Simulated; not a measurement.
# Ge_Si in Si (Fd-3m), charge +1, part 2 of 2

Aim: the structure, spin and electronic states of Ge_Si in Si (Fd-3m) with charge +1. The model is a cell of 72 host atoms with 1 Si taken out and 1 Ge put in.

Plane-wave PAW DFT, PBEsol; relaxation and single points of a defect supercell at fixed charge in a uniform background.

So far: The starting structure; Relaxation, PBEsol.

### 3. Levels and charges at this geometry

Level of this step: plane-wave PAW DFT, PBEsol; single point of a charged defect supercell on the structure relaxed with PBEsol.

The relaxed structure is kept and the sampling changed to a 2×2×2 shifted mesh. This run also reports how far each state near the gap is spread, and the spin density at the nuclei.

The sampling is now a 2×2×2 shifted mesh.

Contents of qp1_M1.point/input.yaml:

```yaml
crystal:
  checkpoint: "../qp1_M1.relax.run"
  host: checkpoint
total_charge: 1
basis:
  ecutwfc: 420
  xc_grid: 2
hamiltonian:
  xc: pbesol
kpoints:
  mp_grid: { grid: [2, 2, 2], shift: [0.5, 0.5, 0.5] }
magnetization:
  spin_polarized: true
  initial_magnetization: 1
  spin_locking: { lock_magnetization: hard }
scf:
  occupations: { method: fermi_dirac, width: 0.01 }
  max_iter: 100
output:
  forces: true
  eigenvalues: true
  charged_corrections:
    epsilon: 13.29
    static_epsilon: 13.29
    defect_position: [0.583333, 0.583333, 0.4375]
  eigenstates: { localisation: true }
  populations: true
  efg: {}
  band_densities: [{ bands: [v1, v1] }, { bands: [c1, c1] }]
  write_density: true
  write_potential: true
  volumetric_format: npy
checkpoint:
  read: "../qp1_M1.relax.run"
  write: "../qp1_M1.point.run"
  compress: false
  write_wavefunctions: false
  write_every: 100000
```

The run is started by

```
dft run input.yaml --threads 4 --pin off --max-ram 6594MiB --backend cpu --events-out ev --progress --plain --runs-dir out
```

Numbers of over 12 decimals in the logs are rounded to 6 here.

Log:

```text
[...]
crystal.checkpoint: the structure is that of <dir>, a `relax` run, at its step 5: its result, under pbesol at a charge of 1 e; 72 atoms read, 0 with a starting moment; crystal.structure_sha256 for this input is
[...]
Crystal: 72 atoms, lattice volume = 1443.893 Å³
Basis set: ecut = 420 eV, 28153 PW (Γ), exchange–correlation on 160×160×216 points (8 copies of the dense FFT grid, shifted against one another)
Bands: 221, of which v1, the nominal top of the filled ones, is band 149 counted from 1 (148 counted from 0)
Symmetry: 1 space group operations
[...]
k-points: 4 of 8 (time reversal used)
[...]
Starting moments: Σ|m| = 1 μB on 72 of 72 sites; this step starts from the density that it was given
[...]
SCF iter  10: F=-48385.538311 eV  HF=-48385.538311 eV  |F-HF|=4.37e-11  |Δ(HF+E_count)|=  3.86e-10  Δρ=1.84e-8 (↑1.84e-8 ↓1.79e-8)  dr2=5.13e-11  dr2_m=2.48e-13  M=1.000 μB ∫|m|=1.014 μB  ethr=1.00e-12  ⟨swp⟩=4.4  Hψ=7305  notcnv=0
SCF 1 converged in 10 iterations: F = -48385.538311 eV  dr2 = 5.13e-11
[...]
SCF converged after 10 iterations
Stability checked in part: among states of this total moment the steps that led to this state did not find it unstable. No probe was made; neither looks for a lower state of another moment (fixed_total_moment; see scf.lower_state_search)
an eigenvalue changed by more than its tolerance at an iteration that met the thresholds in force, so the SCF went on 2 times: the last check was not made
the last check of whether an eigenvalue changes by more than its tolerance under the output density was not made (no_room)
Magnetization: 1.0000 μB (149.0000 up, 148.0000 down)
Absolute magnetization: 1.0144 μB (∫|ρ↑−ρ↓|, with the PAW one-centre terms)
[...]
Per-site moments (μB) at R_I (Å): [(0.00714344, 0.967490), (0.00719798, 0.967118), (0.00718905, 0.967285), [... 69 left out ...]
Free energy (F): -48385.538311 eV
[...]
Internal energy: -48385.534685 eV  (E = F + TS)
E sigma→0 (E₀):  -48385.536498 eV
Entropy (-TS):   -0.003626 eV (-0.050 meV/atom)
Fermi energy:    5.931154 (↑ 6.436925, ↓ 5.814678) eV
[...]
--- Forces (eV/Å), atoms counted from 1 ---
  atom   1  Si    -0.12851319    -0.10480360    -0.06833450
  atom   2  Si     0.12773481     0.10718012     0.05775328
  [... 8 atoms left out ...]
  atom  11  Si    -0.12373941    -0.10202512    -0.06020577
  [... 7 atoms left out ...]
  atom  19  Si    -0.12929912    -0.10925598    -0.08643033
  [... 13 atoms left out ...]
  atom  33  Si    -0.13181168    -0.12996571    -0.04562351
  [... 1 atom left out ...]
  atom  35  Ge    -0.12538712    -0.12134049    -0.05964580
  atom  36  Si     0.13639538     0.12434456     0.04186061
  [... 1 atom left out ...]
  atom  38  Si     0.12819001     0.13156852     0.08481008
  [... 2 atoms left out ...]
  atom  41  Si    -0.12746818    -0.12220938    -0.05186539
  [... 2 atoms left out ...]
  atom  44  Si     0.16723770     0.12207286     0.08151075
  [... 12 atoms left out ...]
  atom  57  Si    -0.13780713    -0.11665654    -0.05230119
  [... 2 atoms left out ...]
  atom  60  Si     0.14336997     0.15210301     0.08382119
  [... 12 atoms left out ...]
  max |Σ_I F_I| component: 1.25e-8 eV/Å
--- PAW observables at the nuclei: V_zz in 10²¹ V/m², potentials from the cell's mean, atoms counted from 1 ---
  [... 20 lines on atoms farther from the defect left out ...]
  atom  11  Si V_zz =    +0.124739   η = 0.4973   by run symmetry: allowed
            electrostatic potential = -1358.404420 V   contact ρ = 12761.656565 e/Å³   contact ρ_s (e/Å³): all electrons +0.001122, valence +0.003714
  [... 14 lines on atoms farther from the defect left out ...]
  atom  19  Si V_zz =    +0.215328   η = 0.2101   by run symmetry: allowed
[...]
atom  33  Si V_zz =    -0.183309   η = 0.9520   by run symmetry: allowed
[...]
atom  35  Ge V_zz =    +0.329894   η = 0.8858   by run symmetry: allowed
[...]
atom  36  Si V_zz =    +0.970384   η = 0.0987   by run symmetry: allowed
[...]
atom  38  Si V_zz =    +0.747765   η = 0.2873   by run symmetry: allowed
[...]
atom  41  Si V_zz =    +0.204670   η = 0.7594   by run symmetry: allowed
[...]
atom  44  Si V_zz =    +0.725111   η = 0.3800   by run symmetry: allowed
[...]
atom  57  Si V_zz =    +0.201425   η = 0.7678   by run symmetry: allowed
[...]
atom  60  Si V_zz =    +0.764098   η = 0.3788   by run symmetry: allowed
[...]
--- Charged-cell corrections in eV (Makov–Payne, q = +1.000 e, ε = 13.290) ---
[...]
E_corr1          = +0.136236  (monopole, q²α_M/2εL)
[...]
--- Band table (eV; the first three rows and the last of 8) ---
[...]
[... further k-points left out ...]
--- Löwdin populations: 72 sites ---
  site symbol       q [e]    m [muB]
     0     Si      3.9505     0.0126
     1     Si      3.9503     0.0130
  [... 8 atoms left out ...]
    10     Si      3.9512     0.0137
  [... 7 atoms left out ...]
    18     Si      3.9512     0.0141
  [... 13 atoms left out ...]
    32     Si      3.9513     0.0136
  [... 1 atom left out ...]
    34     Ge     14.0432     0.0178
    35     Si      3.9280     0.0142
  [... 1 atom left out ...]
    37     Si      3.9264     0.0140
  [... 2 atoms left out ...]
    40     Si      3.9512     0.0134
  [... 2 atoms left out ...]
    43     Si      3.9270     0.0147
  [... 12 atoms left out ...]
    56     Si      3.9512     0.0134
  [... 2 atoms left out ...]
    59     Si      3.9270     0.0147
  [... 12 atoms left out ...]
  spilling = 0.008620 (of n_electrons = 297.000000)
--- Band densities, each state counted as filled ---
  window                                       electrons  max residual (eV)  cut levels
  bands: [v1, v1]                    1.000000 + 1.000000             8.2e-6           0
  bands: [c1, c1]                    1.000000 + 1.000000             1.4e-5           0
```

Elapsed: 3.2 min, on 4 threads of Intel Xeon Platinum 8488C (Sapphire Rapids), shared host; peak memory 6.4 GiB.

In the SCF lines HF is the Harris–Foulkes energy and dr2 the Hartree energy of the density residual, in eV; the loop may stop once dr2 is under the threshold and the program's other checks hold. Hψ counts applications of the Hamiltonian.

Under PBEsol at a 2×2×2 shifted mesh the largest force component on this structure is 0.17 eV/Å, so it isn't at rest in these settings.

From eigenstates.tsv, first k-point; energies on the run's zero. The participation number counts the atoms that a state is spread over, of 72; bands count from 0.

```
spin  band  energy (eV)  occupation  participation  largest share on  share
down   141        5.184        1.00           62.5              Si39   0.02
down   142        5.205        1.00           62.0              Ge35   0.03
down   143        5.242        1.00           71.7              Si36   0.02
down   144        5.377        1.00           71.7              Ge35   0.02
down   145        5.510        1.00           71.8              Si36   0.02
down   146        5.599        1.00           71.7              Ge35   0.02
down   147        6.008        0.00           71.8              Ge35   0.02
down   148        6.069        0.00           71.9              Ge35   0.02
down   149        6.893        0.00           71.8              Si63   0.01
down   150        7.100        0.00           71.6              Si36   0.02
down   151        7.273        0.00           71.7              Si10   0.02
  up   143        5.228        1.00           71.7              Si36   0.02
  up   144        5.358        1.00           71.7              Ge35   0.02
  up   145        5.495        1.00           71.8              Si36   0.02
  up   146        5.575        1.00           71.7              Ge35   0.02
  up   147        5.984        1.00           71.8              Ge35   0.02
  up   148        6.048        1.00           71.9              Ge35   0.02
  up   149        6.888        0.00           71.8              Si63   0.01
  up   150        7.095        0.00           71.6              Si36   0.02
  up   151        7.266        0.00           71.7              Si10   0.02
  up   152        7.601        0.00           71.2              Si38   0.02
  up   153        7.617        0.00           70.2              Si71   0.02
```

Löwdin populations of the atoms near the centre, and their excess over far atoms of the same element, which can also hold differences between inequivalent host sites (the log counts sites from 0):

```csv
atom,distance from the centre (Å),electrons,excess
Ge35,0.01,14.043,-
Si44,2.37,3.927,-0.023
Si60,2.39,3.927,-0.023
Si38,2.39,3.926,-0.024
Si36,2.40,3.928,-0.022
Si19,3.84,3.951,0.001
Si33,3.84,3.951,0.001
Si41,3.84,3.951,0.001
```

The atoms' spheres hold 0.53 of the 1 μB, none over 0.01 μB.

Isotropic hyperfine couplings from the contact spin densities (Fermi contact term with core polarisation, no dipolar part), the largest:

```csv
atom,isotope,distance from the centre (Å),contact spin density (e/Å³),A (MHz)
Ge35,73Ge,0.01,-0.0176,0.4
Si26,29Si,5.92,0.00219,-0.3
Si10,29Si,5.93,0.00215,-0.3
Si4,29Si,5.91,0.00215,-0.3
Si34,29Si,5.93,0.00215,-0.3
Si69,29Si,6.66,0.00192,-0.3
Si40,29Si,5.92,0.00186,-0.2
Si2,29Si,7.05,0.00184,-0.2
Si39,29Si,7.68,0.00174,-0.2
Si44,29Si,2.37,0.00171,-0.2
```

Electrostatic potential energy in the ac plane at fractional y = 0.583, through the centre, with atoms of Si and Ge within 0.45 Å of it. With pseudopotentials it is smooth inside the atoms' cores, unlike the true potential.

Ten even steps from '0' (-52 eV) to '9' (10 eV), each cell a mean:
```
99999731368999986214799999841258
89999840015899997300279999861003
78877886446888778864478887887545
99976789999998767899999987678999
99998889999999988899999998888999
99999888899999998889999999888899
99999731368999986213799999842258
89999840015899997300279999861003
78877887446888778864478887887545
99976689999998767899999987678999
99998889999999988899999998888999
99999888899999998789999999888899
99999731368999985435799999842258
89999840015899997422469999861003
78887887446888788865568887887545
99976789999998767899999987678999
99998889999999988899999999888999
99999888899999998889999999888899
99999731368999986224799999842258
89999840015899997300279999861003
78877887446888778864478887887535
99976689999998767899999987678999
99998889999999988899999998888999
99999888999999998889999999888899
```
Columns run along a (11.5 Å; values clipped at the 3rd and 97th percentile), rows up along c (15.4 Å). Atoms in or near the plane, at fractional coordinates: Si at (0.25, 0.19), Si at (0.25, 0.44), Si at (0.25, 0.69), Si at (0.25, 0.94), Si at (0.58, 0.19), Ge at (0.58, 0.44), Si at (0.58, 0.69), Si at (0.58, 0.94), Si at (0.92, 0.19), Si at (0.92, 0.44), Si at (0.92, 0.69), Si at (0.92, 0.94).

Valence density in the ac plane at fractional y = 0.583, through the centre, with atoms of Si and Ge within 0.45 Å of it. It is the smooth field of the valence electrons, not physical close to the nuclei.

Ten steps, logarithmic in the rise over the least value, from '_' (0 e/Å³) to '@' (25 e/Å³), each cell a mean:
```
________..............________............__________............
................__..................____..................____..
::..........::........::..........::......::............::......
..............................................................__
______..........____________..........____________..........____
________....::....____________....::....____________..::::..____
________..............________............__________............
................__..................____..................____..
::..........::........::..........::......::::..........::......
....................__..................__......................
______..........____________..........____________..........____
________....::....____________..::::::..____________..::::..____
________..............________..--**##**::..________............
................__..............::**@@@@**::....__........____..
::..........::........::..........::--++==::::..........::......
................................................................
______..........____________..........____________..........____
________....::....____________....::....____________..::::..____
________..............________............__________............
................__..................____..................____..
::..........::........::..........::......::............::......
................................................................
______..........____________..........____________..........____
________....::....____________....::....____________..::::..____
```
Columns run along a (11.5 Å), rows up along c (15.4 Å). Atoms in or near the plane, at fractional coordinates: Si at (0.25, 0.19), Si at (0.25, 0.44), Si at (0.25, 0.69), Si at (0.25, 0.94), Si at (0.58, 0.19), Ge at (0.58, 0.44), Si at (0.58, 0.69), Si at (0.58, 0.94), Si at (0.92, 0.19), Si at (0.92, 0.44), Si at (0.92, 0.69), Si at (0.92, 0.94).

From the caveats of place-levels on the PBEsol run of this state at a 2×2×2 shifted mesh, each cut to its opening words:

- charge +1 (1 μB): how wide its charge is, is not read beside other atoms or cores, and a band state would take no correction
- charge +1 (1 μB): a band-filling correction moves a carrier to the host's band edge, which changes its energy by -0.338 eV
- charge +1 (1 μB): its moments are held at its close (magnetization.spin_locking), by a field of 0.116 eV a Bohr magneton, and its energy and levels are of the state that this [...]

### 4. Outcome

```json
{
 "charge": "+1",
 "total moment": "1.00 μB, locked in the input",
 "energy gained in the first finished relaxation of this state as set up": "1.99 eV, from the randomly displaced start",
 "largest displacement from the ideal sites": "0.04 Å",
 "neighbours of Ge35": "Si 2.38, Si 2.38, Si 2.38, Si 2.40, Si 3.84, Si 3.84, Si 3.85, Si 3.85, Si 3.85, Si 3.85, Si 3.85, Si 3.85, Si 3.85, Si 3.85 Å",
 "move of Ge35 off its site": "0.01 Å",
 "states at the filling edge": "filled in part"
}
```

At charge +1 the cell relaxes by 1.99 eV from its start (a figure that depends in part on that start) in its first finished relaxation; after the last one (PBEsol) atoms stand up to 0.04 Å from the ideal sites. place-levels (PBEsol) holds charge +1 at 1 μB, and puts (+1/0) at 0.00 eV (with band filling) above the valence top, with a gap of 0.46 eV. The energy fell by 1.985 eV from the randomly displaced start; against the sites as typed, Si36 ends farthest off, by 0.04 Å, once the mean shift is taken out. Under PBEsol at a 2×2×2 shifted mesh, some levels at the filling edge are filled in part, under a smearing of 0.01 eV. Under PBEsol at a 2×2×2 shifted mesh, the place-levels run that reads this state adds a band-filling term of -0.34 eV, which it does where it finds carriers beyond a band edge of the host. Under PBEsol the spin or a carrier reads as spread out; as far as it is, those hyperfine couplings shrink as the cell grows and aren't those of a centre alone. Keep in mind: PBEsol makes the gap too small and tends to spread out bound carriers; force components of up to 0.17 eV/Å remain in a run at the final settings.

[Logs are printed without paths, hosts, clocks, repeated set-up lines and the standing remarks that a program may print on its own settings, such as how far it seeks lower states.]

[Hosts, paths, dates, database ids (printed as entryN), source tags and the programs' standing remarks are cut or masked in the printed files.]

[A defect's name tells the site on which it was built; relaxed atoms can leave that site.]

[For some hosts the program warned that the k-mesh of the response run may be too coarse for force constants and the static dielectric constant; such warnings are not shown here.]
